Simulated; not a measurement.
# The valence band of ZnCu as photoemission sees it

What would valence photoemission of ZnCu look like, and what sets its shape?

Main program and level: unnamed code; DFT, LDA, plane-wave PAW, default files, scalar-relativistic, in the first sound run; inputs show where later runs differ.

Report form: the programs' logs are mostly left out.

## (1) The starting structure

Symmetry: Pm-3m, No. 221, cubic system. Conventional cell: a = 2.945 Å, b = 2.945 Å, c = 2.945 Å, α = 90.00°, β = 90.00°, γ = 90.00°. Nearest to Zn lie 8 Cu at 2.55 Å. Cu has 8 Zn at 2.55 Å nearest. Farther neighbours are not listed.

## (2) Self-consistent run, DOS and bands

The base run gives the projected DOS, from which the spectra are built. The DOS is taken on a denser mesh than the density.

Contents of input.yaml:

```yaml
crystal:
  lattice:
    - [2.945, 0.0, 0.0]
    - [0.0, 2.945, 0.0]
    - [0.0, 0.0, 2.945]
  atoms:
    - { symbol: Zn, position: [0.5, 0.5, 0.5] }
    - { symbol: Cu, position: [0.0, 0.0, 0.0] }
kpoints:
  mp_grid: { grid: [14, 14, 14] }
  band_path:
    path:
      - [[0.0, 0.0, 0.0], [0.0, 0.5, 0.0], [0.5, 0.5, 0.0], [0.0, 0.0, 0.0], [0.5, 0.5, 0.5], [0.0, 0.5, 0.0]]
      - [[0.5, 0.5, 0.5], [0.5, 0.5, 0.0]]
    npoints: 15
scf:
  occupations: { method: fermi_dirac, width: 0.05 }
  n_extra_bands: 8
hamiltonian:
  xc: lda
  pseudopotentials: { kind: paw }
output:
  forces: true
  stress: true
  dos:
    projected: true
    de: 0.05
    e_range: [-30, 12]
    nscf_kmesh: { grid: [22, 22, 22] }
  fatbands: true
  write_density: true
  write_potential: true
  elf: true
  volumetric_format: npy
```

On the command line:

```console
> dft run input.yaml --threads 2 --pin off --max-ram 4096MiB --backend cpu --events-out ev --progress --plain --runs-dir out
```

Elapsed: 7.7 s, on 2 threads of Arm Neoverse V1, shared host; peak memory 0.38 GiB.

This step gave:

```
free energy                                    : -9802.1318 eV
energy at zero smearing                        : -9802.1304 eV
smearing term TS                               : 0.002895 eV
Fermi energy                                   : 14.10 eV
symmetry operations                            : 48
pressure                                       : -9.930 GPa
zero of energy                                 : Fermi level
share of occupied states in no projected shell : 0.0303 of the occupied states in the window
DOS at the Fermi level                         : 0.5039 states/eV/cell
```

The electronic bands at the labelled points (eV, zero at the Fermi level; # counts the bands kept):

```csv
point,#8,#9,#10,#11,#12,#13,#14,#15
Γ,-3.58,-2.73,-2.73,-2.73,6.13,6.13,6.13,11.37
0.53 of the way,-3.58,-3.06,-3.06,-2.77,0.55,7.97,7.97,12.06
X,-3.70,-3.29,-3.29,-2.81,-2.00,11.62,11.62,12.22
0.53 of the way,-3.38,-3.06,-2.85,-2.79,-1.94,5.08,5.62,12.54
M,-2.88,-2.88,-2.48,-1.88,-1.88,1.73,2.04,13.76
0.53 of the way,-3.42,-3.24,-3.05,-2.81,1.87,3.02,8.79,11.87
Γ,-3.58,-2.73,-2.73,-2.73,6.13,6.13,6.13,11.37
0.47 of the way,-3.46,-3.07,-3.07,-3.04,3.17,3.17,4.08,12.65
R,-4.31,-2.46,-2.46,3.67,4.35,4.35,4.35,4.55
0.47 of the way,-3.71,-3.06,-2.79,-1.27,-1.21,5.95,6.22,6.61
X,-3.70,-3.29,-3.29,-2.81,-2.00,11.62,11.62,12.22
jump to R,-4.31,-2.46,-2.46,3.67,4.35,4.35,4.35,4.55
0.53 of the way,-3.83,-2.99,-2.48,0.18,0.18,2.05,2.49,9.21
M,-2.88,-2.88,-2.48,-1.88,-1.88,1.73,2.04,13.76
```

Of the projections kept (Zn s, Zn d, Cu s, Cu d, not projected), the largest for each band there; the rest of the weight can lie on other orbitals:

```
point         #8         #9        #10                 #11                 #12                 #13                 #14                 #15
    Γ  Cu d 0.94  Cu d 0.98  Cu d 0.98           Cu d 0.98  not projected 1.00  not projected 1.00  not projected 1.00  not projected 1.00
    X  Cu d 1.00  Cu d 1.00  Cu d 1.00           Cu d 1.00           Cu d 0.74  not projected 1.00  not projected 1.00  not projected 1.00
    M  Cu d 0.95  Cu d 0.95  Cu d 1.00  not projected 1.00  not projected 1.00           Zn s 0.78           Cu s 0.89  not projected 1.00
    Γ  Cu d 0.94  Cu d 0.98  Cu d 0.98           Cu d 0.98  not projected 1.00  not projected 1.00  not projected 1.00  not projected 1.00
    R  Cu d 0.97  Cu d 1.00  Cu d 1.00           Zn s 0.99  not projected 0.99  not projected 0.99  not projected 0.99  not projected 0.97
    X  Cu d 1.00  Cu d 1.00  Cu d 1.00           Cu d 1.00           Cu d 0.74  not projected 1.00  not projected 1.00  not projected 1.00
```

The DOS has structure finer than the step of the table below, so its rows give means over 1 eV, whole bins alone (the curve runs from -11.8 to 12.0 eV). Peaks (eV: height): total -7.4: 14.8, -3.5: 8.17, -3.2: 8.58, -2.8: 13.8; Zn 3d -7.4: 14.2; Cu 3d -3.5: 7.69, -3.2: 8.21, -2.8: 13.3; Cu 4s -7.8: 0.485, -3.8: 0.260, -1.8: 0.245, 2.8: 0.181; Zn 4s -7.9: 0.332, -5.0: 0.392, -1.0: 0.104, 2.5: 0.194.

* holds the states left over by the projection beside any projected weight of its own, shared among the starred shells. Table of DOS by E, zero at the Fermi level; means over each step; values in states/eV/cell:

| E (eV) | total | Zn 3d | Cu 3d | Cu 4s | Zn 4s | Cu 4p* | Zn 4p* |
| --- | --- | --- | --- | --- | --- | --- | --- |
| -11 | 0 | 0 | 0 | 0 | 0 | 0 | 0 |
| -10 | 0.0889 | 3.7e-4 | 1.1e-4 | 0.0485 | 0.0394 | 2.4e-4 | 1.6e-4 |
| -9 | 0.237 | 0.0152 | 0.00219 | 0.114 | 0.104 | 8.2e-4 | 3.9e-4 |
| -8 | 4.60 | 4.04 | 0.123 | 0.218 | 0.209 | 0.00781 | 0.00645 |
| -7 | 5.79 | 5.46 | 0.119 | 0.0831 | 0.106 | 0.00760 | 0.00679 |
| -6 | 0.500 | 0.107 | 0.0804 | 0.145 | 0.156 | 0.00561 | 0.00494 |
| -5 | 0.906 | 0.0967 | 0.427 | 0.0852 | 0.269 | 0.0145 | 0.0138 |
| -4 | 2.84 | 0.0994 | 2.43 | 0.156 | 0.0639 | 0.0455 | 0.0452 |
| -3 | 6.29 | 0.117 | 5.96 | 0.0555 | 0.0717 | 0.0434 | 0.0431 |
| -2 | 0.797 | 0.0147 | 0.448 | 0.141 | 0.0836 | 0.0549 | 0.0548 |
| -1 | 0.682 | 0.0119 | 0.191 | 0.155 | 0.102 | 0.111 | 0.111 |
| 0 | 0.506 | 0.00711 | 0.0737 | 0.0948 | 0.0862 | 0.122 | 0.122 |
| 1 | 0.369 | 0.00367 | 0.0300 | 0.0557 | 0.0577 | 0.111 | 0.111 |
| 2 | 0.447 | 0.00462 | 0.0330 | 0.0888 | 0.125 | 0.0977 | 0.0977 |
| 3 | 0.699 | 0.00687 | 0.0328 | 0.166 | 0.174 | 0.160 | 0.160 |
| 4 | 0.690 | 0.00439 | 0.0169 | 0.112 | 0.115 | 0.221 | 0.221 |
| 5 | 0.684 | 0.00275 | 0.0103 | 0.0740 | 0.0773 | 0.260 | 0.260 |
| 6 | 0.745 | 0.00190 | 0.00673 | 0.0566 | 0.0451 | 0.318 | 0.318 |
| 7 | 0.760 | 0.00142 | 0.00435 | 0.0385 | 0.0235 | 0.346 | 0.346 |
| 8 | 0.732 | 0.00103 | 0.00285 | 0.0226 | 0.0125 | 0.347 | 0.347 |
| 9 | 0.698 | 7.2e-4 | 0.00187 | 0.0133 | 0.00664 | 0.338 | 0.338 |
| 10 | 0.667 | 5.0e-4 | 0.00122 | 0.00809 | 0.00363 | 0.327 | 0.327 |
| 11 | 0.653 | 3.6e-4 | 8.2e-4 | 0.00518 | 0.00194 | 0.322 | 0.322 |

Sums over each group's atoms; a table of it gives point samples, which can step over narrow peaks. DOS of the group against E, zero at the Fermi level; values in states/eV:

| E (eV) | Zn1: Zn 3d | Cu2: Cu 3d | Cu2: Cu 4s | Zn1: Zn 4s |
| --- | --- | --- | --- | --- |
| -11 | 0 | 0 | 0 | 0 |
| -10 | 1.5e-4 | 5.3e-5 | 0.0541 | 0.0431 |
| -9 | 0.0101 | 0.00183 | 0.113 | 0.103 |
| -8 | 2.35 | 0.0879 | 0.363 | 0.277 |
| -7 | 3.77 | 0.0516 | 0.0895 | 0.104 |
| -6 | 0.102 | 0.0772 | 0.156 | 0.156 |
| -5 | 0.123 | 0.450 | 0.0699 | 0.370 |
| -4 | 0.0769 | 1.82 | 0.207 | 0.0636 |
| -3 | 0.123 | 6.73 | 0.0647 | 0.0836 |
| -2 | 0.0127 | 0.401 | 0.141 | 0.0713 |
| -1 | 0.0120 | 0.180 | 0.152 | 0.103 |
| 0 | 0.00704 | 0.0713 | 0.0939 | 0.0864 |
| 1 | 0.00360 | 0.0290 | 0.0549 | 0.0572 |
| 2 | 0.00409 | 0.0378 | 0.0709 | 0.141 |
| 3 | 0.00698 | 0.0329 | 0.172 | 0.179 |
| 4 | 0.00435 | 0.0166 | 0.114 | 0.116 |
| 5 | 0.00270 | 0.0102 | 0.0717 | 0.0761 |
| 6 | 0.00186 | 0.00660 | 0.0574 | 0.0447 |
| 7 | 0.00143 | 0.00434 | 0.0385 | 0.0232 |
| 8 | 0.00102 | 0.00283 | 0.0223 | 0.0123 |
| 9 | 7.3e-4 | 0.00188 | 0.0131 | 0.00655 |
| 10 | 5.1e-4 | 0.00124 | 0.00809 | 0.00365 |
| 11 | 3.6e-4 | 8.2e-4 | 0.00509 | 0.00188 |

This run's widths, added to any smearing of the DOS itself: Gaussian 0.15 eV, Lorentzian 0.05 eV plus 0.03 an eV of depth. Intensity against binding energy, zero at the Fermi level; values in % of the maximum within 13 eV:

```
binding energy (eV)  21.2 eV  60 eV  600 eV  1486.7 eV  8047.8 eV
               -1.0    0.224  0.211   0.173      0.176      0.304
               -0.5    0.297  0.274   0.222      0.229      0.461
                0.0     1.09  0.839   0.719      0.948       5.46
                0.5     2.36   1.81    1.52       2.00       11.7
                1.0     3.50   2.77    2.24       2.75       13.6
                1.5     5.79   4.67    3.63       4.12       15.8
                2.0     7.54   6.18    4.66       4.92       13.0
                2.5     26.4   21.6    15.8       15.5       20.6
                3.0     91.6   74.7    54.3       52.4       51.8
                3.5     72.5   59.3    43.4       41.8       41.2
                4.0     27.0   22.3    16.6       16.4       24.5
                4.5     9.59   8.28    6.42       6.68       16.1
                5.0     7.81   7.23    5.96       6.66       24.4
                5.5     4.09   4.29    3.84       4.43       18.0
                6.0     3.66   4.54    4.34       4.90       17.3
                6.5     5.69   8.19    8.13       8.59       18.7
                7.0     28.3   43.8    43.9       44.1       49.1
                7.5     62.4   96.1    96.1       96.2       98.0
                8.0     21.2   32.4    32.5       33.3       50.0
                8.5     3.89   5.82    5.90       6.44       17.9
                9.0     1.59   2.33    2.39       2.80       11.5
                9.5    0.880   1.27    1.31       1.61       7.95
               10.0    0.564  0.802   0.826       1.00       4.82
               10.5    0.389  0.550   0.547      0.597       1.67
               11.0    0.290  0.407   0.399      0.417      0.829
               11.5        -  0.315   0.307      0.318      0.566
```

Maxima picked by a test of local sharpness, so broad peaks and shoulders can be missing; peaks within 0.45 eV of a curve's cut are left out. Valence peaks, by row:

| photon energy (eV) | binding energy (eV) | height (% of the maximum within 13 eV) | main shell | its share (%) |
| --- | --- | --- | --- | --- |
| 21.2 | 7.4 | 64.76 | Zn 3d | 94.84 |
| 21.2 | 4.7 | 10.13 | Cu 3d | 89.66 |
| 21.2 | 3.55 | 73.93 | Cu 3d | 98.06 |
| 21.2 | 3.1 | 90.14 | Cu 3d | 98.84 |
| 21.2 | 2.85 | 100 | Cu 3d | 98.69 |
| 21.2 | 1.85 | 8.499 | Cu 3d | 95.09 |
| 60 | 7.4 | 100 | Zn 3d | 97.31 |
| 60 | 4.75 | 8.919 | Cu 3d | 81.19 |
| 60 | 3.55 | 60.59 | Cu 3d | 96.62 |
| 60 | 3.1 | 73.42 | Cu 3d | 97.99 |
| 60 | 2.85 | 81.63 | Cu 3d | 97.62 |
| 60 | 1.85 | 6.915 | Cu 3d | 94.37 |
| 600 | 7.4 | 100 | Zn 3d | 97.95 |
| 600 | 4.75 | 7.069 | Cu 3d | 73.79 |
| 600 | 3.55 | 44.31 | Cu 3d | 95.17 |
| 600 | 3.1 | 53.39 | Cu 3d | 97.07 |
| 600 | 2.85 | 59.44 | Cu 3d | 96.56 |
| 600 | 1.85 | 5.237 | Cu 3d | 89.76 |
| 1487 | 7.4 | 100 | Zn 3d | 97.61 |
| 1487 | 4.75 | 7.558 | Cu 3d | 66 |
| 1487 | 3.55 | 42.77 | Cu 3d | 94.29 |
| 1487 | 3.1 | 51.44 | Cu 3d | 96.36 |
| 1487 | 2.85 | 57.3 | Cu 3d | 95.8 |
| 1487 | 1.85 | 5.617 | Cu 3d | 80.03 |
| 8048 | 7.45 | 100 | Zn 3d | 88.3 |
| 8048 | 5 | 24.53 | Zn 4s | 67.89 |
| 8048 | 3.55 | 42.65 | Cu 3d | 81.19 |
| 8048 | 2.85 | 56.78 | Cu 3d | 83.04 |
| 8048 | 1.75 | 17.04 | Cu 4s | 46.4 |

Shapes are the site's partial DOS without matrix elements, which overweights lines from ligand s bands. Intensity against emission energy less the core level's binding energy, zero at the Fermi level; read off at these points; values in % of the unpolarised maximum:

| emission energy less the core level's binding energy (eV) | Zn L-alpha | Cu L-alpha |
| --- | --- | --- |
| -11.50 | 1.65 | 0.384 |
| -11.00 | 2.15 | 0.445 |
| -10.50 | 2.93 | 0.524 |
| -10.00 | 4.23 | 0.635 |
| -9.50 | 6.66 | 0.802 |
| -9.00 | 12.0 | 1.09 |
| -8.50 | 26.3 | 1.71 |
| -8.00 | 63.0 | 3.13 |
| -7.50 | 99.1 | 4.41 |
| -7.42 | 99.7 | 4.44 |
| -7.00 | 73.0 | 3.94 |
| -6.50 | 31.8 | 3.91 |
| -6.00 | 14.8 | 5.31 |
| -5.50 | 8.71 | 8.44 |
| -5.00 | 6.11 | 14.5 |
| -4.50 | 4.57 | 24.6 |
| -4.00 | 3.96 | 50.0 |
| -3.50 | 3.76 | 86.6 |
| -3.12 | 3.38 | 99.9 |
| -3.00 | 3.22 | 98.1 |
| -2.50 | 2.26 | 58.0 |
| -2.00 | 1.50 | 24.3 |
| -1.50 | 1.16 | 13.7 |
| -1.00 | 0.951 | 8.47 |
| -0.50 | 0.782 | 5.44 |
| 0.00 | 0.623 | 3.35 |
| 0.50 | 0.499 | 2.04 |
| 1.00 | 0.423 | 1.44 |

Window up to 12.0 eV. Shell moments, by row:

```csv
element,shell,occupied states an atom,centre of occupied part (eV),rms width of occupied part (eV),centre up to the window's top (eV),rms width up to the window's top (eV)
Zn,4s,1.252,-5.399,2.631,-2.267,4.883
Zn,3d,9.966,-7.311,0.7804,-7.277,0.9992
Cu,4s,1.254,-5.054,2.936,-1.901,5.063
Cu,4p*,0.3529,-2.174,1.887,6.2,4.103
Cu,3d,9.824,-3.333,0.9858,-3.231,1.28
Zn,4p*,0.348,-2.115,1.818,6.218,4.078
```

Electrostatic potential energy in the ac plane at fractional y = 0.000, with atoms of Cu within 0.2 Å of it. With pseudopotentials it is smooth inside the atoms' cores, unlike the true potential.

Values in eV, 15 rows by 15 columns:
```
-42 -42 -39 -26  -5  10  14  16  16  14  10  -5 -26 -39 -42
-40 -39 -31 -16   2  12  15  16  16  15  12   2 -16 -31 -39
-29 -26 -16  -3   9  13  15  16  16  15  13   9  -3 -16 -26
 -7  -5   2   9  13  15  15  16  16  15  15  13   9   2  -5
  9  10  12  13  15  15  16  16  16  16  15  15  13  12  10
 14  14  15  15  15  16  16  16  16  16  16  15  15  15  14
 16  16  16  16  16  16  16  16  16  16  16  16  16  16  16
 16  16  16  16  16  16  16  16  16  16  16  16  16  16  16
 14  14  15  15  15  16  16  16  16  16  16  15  15  15  14
  9  10  12  13  15  15  16  16  16  16  15  15  13  12  10
 -7  -5   2   9  13  15  15  16  16  15  15  13   9   2  -5
-29 -26 -16  -3   9  13  15  16  16  15  13   9  -3 -16 -26
-40 -39 -31 -16   2  12  15  16  16  15  12   2 -16 -31 -39
-42 -42 -39 -26  -5  10  14  16  16  14  10  -5 -26 -39 -42
-42 -42 -40 -29  -7   9  14  16  16  14   9  -7 -29 -40 -42
```
Columns run along a (2.9 Å; values clipped at the 3rd and 97th percentile), rows up along c (2.9 Å). Atoms in or near the plane, at fractional coordinates: Cu at (0.00, 0.00).

Valence density in the ac plane at fractional y = 0.000, with atoms of Cu within 0.2 Å of it. It is the smooth field of the valence electrons, not physical close to the nuclei.

Values in e/Å³, 15 rows by 15 columns:
```
48 33 13  3  1  0  0  0  0  0  0  1  3 13 33
17 13  6  2  1  0  0  0  0  0  0  1  2  6 13
 4  3  2  1  0  0  0  0  0  0  0  0  1  2  3
 1  1  1  0  0  0  0  0  0  0  0  0  0  1  1
 0  0  0  0  0  0  0  0  0  0  0  0  0  0  0
 0  0  0  0  0  0  0  0  0  0  0  0  0  0  0
 0  0  0  0  0  0  0  0  0  0  0  0  0  0  0
 0  0  0  0  0  0  0  0  0  0  0  0  0  0  0
 0  0  0  0  0  0  0  0  0  0  0  0  0  0  0
 0  0  0  0  0  0  0  0  0  0  0  0  0  0  0
 1  1  1  0  0  0  0  0  0  0  0  0  0  1  1
 4  3  2  1  0  0  0  0  0  0  0  0  1  2  3
17 13  6  2  1  0  0  0  0  0  0  1  2  6 13
48 33 13  3  1  0  0  0  0  0  0  1  3 13 33
70 48 17  4  1  0  0  0  0  0  0  1  4 17 48
```
Columns run along a (2.9 Å), rows up along c (2.9 Å). Atoms in or near the plane, at fractional coordinates: Cu at (0.00, 0.00).

ELF in the ac plane at fractional y = 0.000, with atoms of Cu within 0.2 Å of it. It is the smooth field of the valence electrons, not physical close to the nuclei.

Ten even steps from '_' (0.16) to '@' (0.93):
```
@@##--..______....______..--##
==--..________....________..--
....________........________..
__________............________
________................______
______....................____
..............................
..............................
______....................____
________................______
__________............________
....________........________..
==--..________....________..--
@@##--..______....______..--##
@@@@==..______....______..==@@
```
Columns run along a (2.9 Å), rows up along c (2.9 Å). Atoms in or near the plane, at fractional coordinates: Cu at (0.00, 0.00).

Recipe: projected DOS times atomic cross section and asymmetry factor (unpolarised light, 45° from the beam), occupied states only, Fermi edge at 300 K, a Lorentzian width of 0.05 eV growing by 0.03 eV per eV of binding energy, and a resolution of 0.15 eV. Curves are cut 10 eV under the photon energy, above any shell that the free atom's threshold puts out of reach, or at the lower edge of the window: 11.2 eV at 21.2 eV, 11.8 eV at 60 eV, 11.8 eV at 600 eV, 11.8 eV at 1486.7 eV and 11.8 eV at 8047.8 eV. A star in tables and legends marks shells that hold the states left over by the projection (3.0 % of the filled ones), a stand-in for orbitals that the files don't project on. Matrix elements of the solid and inelastic losses aren't modelled, nor non-dipole terms, which matter above 3 keV.

How the area divides among the shells (%):

| shell | 21.2 eV | 60 eV | 600 eV | 1486.7 eV | 8047.8 eV |
| --- | --- | --- | --- | --- | --- |
| Zn 4s | 0.1 | 0.2 | 0.6 | 2.2 | 24.6 |
| Zn 3d | 32.6 | 48.8 | 56.6 | 55.9 | 34.3 |
| Cu 4s | 0.2 | 0.1 | 0.4 | 1.6 | 17.0 |
| Cu 3d | 66.7 | 50.9 | 42.3 | 40.1 | 23.2 |

Cross sections used, in Mb an electron:

```
shell  21.2 eV  60 eV  600 eV  1486.7 eV  8047.8 eV
Zn 4s    0.018  0.040  0.0020     4.0e-4     1.1e-5
Zn 3d     0.39   0.93   0.021     0.0011     1.5e-6
Cu 4s    0.027  0.028  0.0014     2.8e-4     7.6e-6
Cu 3d     0.80    1.0   0.016     8.0e-4     1.0e-6
```

At this lattice the functional leaves a pressure of -9.9 GPa, which narrows the bands against the functional's own equilibrium. At the Fermi level the DOS is 0.50 states/eV a cell.

(Continued in part 2 of 3.)

[Logs are printed without paths, hosts, clocks, repeated set-up lines and the standing remarks that a program may print on its own settings, such as how far it seeks lower states.]

[Hosts, paths, dates, database ids (printed as entryN), source tags and the programs' standing remarks are cut or masked in the printed files.]

[Maps of the electrostatic potential energy from the program leave out the sawtooth potential of an applied field or a dipole correction, so their vacuum need not be flat; work functions include it.]

[Peak lists hold at most the 14 tallest peaks of each spectrum; further lines can be left out.]
